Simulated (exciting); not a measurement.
Consider HfPbO3, space group Pm-3m.

```
Pb Hf O
1.0
     4.15548    0.00000    0.00000
     0.00000    4.15548    0.00000
     0.00000    0.00000    4.15548
Pb Hf O
1 1 3
Cartesian
  0.0000 0.0000 0.0000
  2.0777 2.0777 2.0777
  2.0777 2.0777 0.0000
  2.0777 0.0000 2.0777
  0.0000 2.0777 2.0777
```

Absorber: atom 1, with 12 O at 2.94 Å (cuboctahedral, site symmetry m-3m). Method: exciting, all-electron LAPW+lo, LDA, exchange and screened direct term (singlet BSE), 3×3×3 shifted k points, 31 conduction bands, |G+q| up to 3 bohr⁻¹ (2 in the exchange term), full RPA screening with nempty = 57, Lorentzian half width 2.9 eV.

**Question.** What does the Pb L₃ spectrum look like, and is there a bound core exciton?

Bound core exciton? No bright one: the first bright state (over 5 % of the brightest) lies at 5.92 eV from the Kohn–Sham onset and at 5.70 eV from the lowest bare transition of its own mesh; weaker or dark states reach down to -0.76 eV. Maxima (height): 9.4 eV (1.00).

Energy from the Kohn–Sham onset, core level to the lowest empty state found on the meshes used; Im ε in relative units:

| E (eV) | Im ε |
| --- | --- |
| -11.5 | 0.03 |
| -11.0 | 0.03 |
| -10.5 | 0.04 |
| -10.0 | 0.04 |
| -9.5 | 0.04 |
| -9.0 | 0.04 |
| -8.5 | 0.04 |
| -8.0 | 0.05 |
| -7.5 | 0.05 |
| -7.0 | 0.05 |
| -6.5 | 0.06 |
| -6.0 | 0.06 |
| -5.5 | 0.06 |
| -5.0 | 0.07 |
| -4.5 | 0.07 |
| -4.0 | 0.08 |
| -3.5 | 0.08 |
| -3.0 | 0.09 |
| -2.5 | 0.10 |
| -2.0 | 0.11 |
| -1.5 | 0.12 |
| -1.0 | 0.13 |
| -0.5 | 0.15 |
| 0.0 | 0.16 |
| 0.5 | 0.18 |
| 1.0 | 0.20 |
| 1.5 | 0.22 |
| 2.0 | 0.25 |
| 2.5 | 0.27 |
| 3.0 | 0.30 |
| 3.5 | 0.34 |
| 4.0 | 0.38 |
| 4.5 | 0.43 |
| 5.0 | 0.48 |
| 5.5 | 0.55 |
| 6.0 | 0.63 |
| 6.5 | 0.71 |
| 7.0 | 0.79 |
| 7.5 | 0.86 |
| 8.0 | 0.92 |
| 8.5 | 0.97 |
| 9.0 | 0.99 |
| 9.5 | 1.00 |
| 10.0 | 0.99 |
| 10.5 | 0.98 |
| 11.0 | 0.95 |
| 11.5 | 0.92 |
| 12.0 | 0.89 |
| 12.5 | 0.86 |
| 13.0 | 0.83 |
| 13.5 | 0.80 |
| 14.0 | 0.78 |
| 14.5 | 0.76 |
| 15.0 | 0.74 |
| 15.5 | 0.72 |
| 16.0 | 0.71 |
| 16.5 | 0.69 |
| 17.0 | 0.67 |
| 17.5 | 0.64 |
| 18.0 | 0.61 |
| 18.5 | 0.58 |
| 19.0 | 0.55 |
| 19.5 | 0.52 |
| 20.0 | 0.49 |
| 20.5 | 0.46 |
| 21.0 | 0.44 |

With 27 k points the binding energies are rough, and fine structure above the first lines is partly noise of the mesh. Exchange and the short-range direct term aren't converged in the kernel cutoff. The zero comes from the unshifted 4×4×4 ground-state mesh; it is exact only where the band minimum lies on that mesh. The conduction states carry no spin here, so the exchange coupling to the spinor core hole is only partly held. This core level is treated alone, with no coupling to its spin–orbit partner. The Kohn–Sham onset, 12901 eV, is no photon energy (tabulated edge of the element: 13035 eV): the scale needs a rigid shift. No quasiparticle correction widens the gap or stretches the bands. Vibrations and energy-dependent lifetimes are left out. The structure is a Materials Project entry, computed there, and may be a hypothetical form.

Measured cost of this study's runs, whether or not they are used above (exciting, LDA, LAPW, HfPbO3, 5 atoms), on shared hosts:

| run | k-mesh | empty bands | hardware | runs | wall time |
| --- | --- | --- | --- | --- | --- |
| SCF | 4×4×4 | – | 2 MPI ranks of Intel Xeon at 2.50GHz (Skylake/Cascade Lake) | 2 | 4.1 to 4.4 min each |
| core-level BSE | 3×3×3 | 31 | 2 MPI ranks of Intel Xeon at 2.50GHz (Skylake/Cascade Lake) | 1 | 44 min |
| independent-particle core spectrum, from stored matrix elements | 3×3×3 | 31 | 2 threads of Intel Xeon at 2.50GHz (Skylake/Cascade Lake) | 1 | 6 s |
| core-level BSE without the direct term, from stored matrix elements | 3×3×3 | 31 | 2 threads of Intel Xeon at 2.50GHz (Skylake/Cascade Lake) | 1 | 86 s |

Each time is that of one step. Some steps read the files of earlier runs, which need not all be listed here.

[Banner, clock and machine lines of the logs are left out without a mark of their own.]

[Logs are printed without paths, hosts, clocks, repeated set-up lines and the standing remarks that a program may print on its own settings, such as how far it seeks lower states.]

[Hosts, paths, dates, database ids (printed as entryN), source tags and the programs' standing remarks are cut or masked in the printed files.]
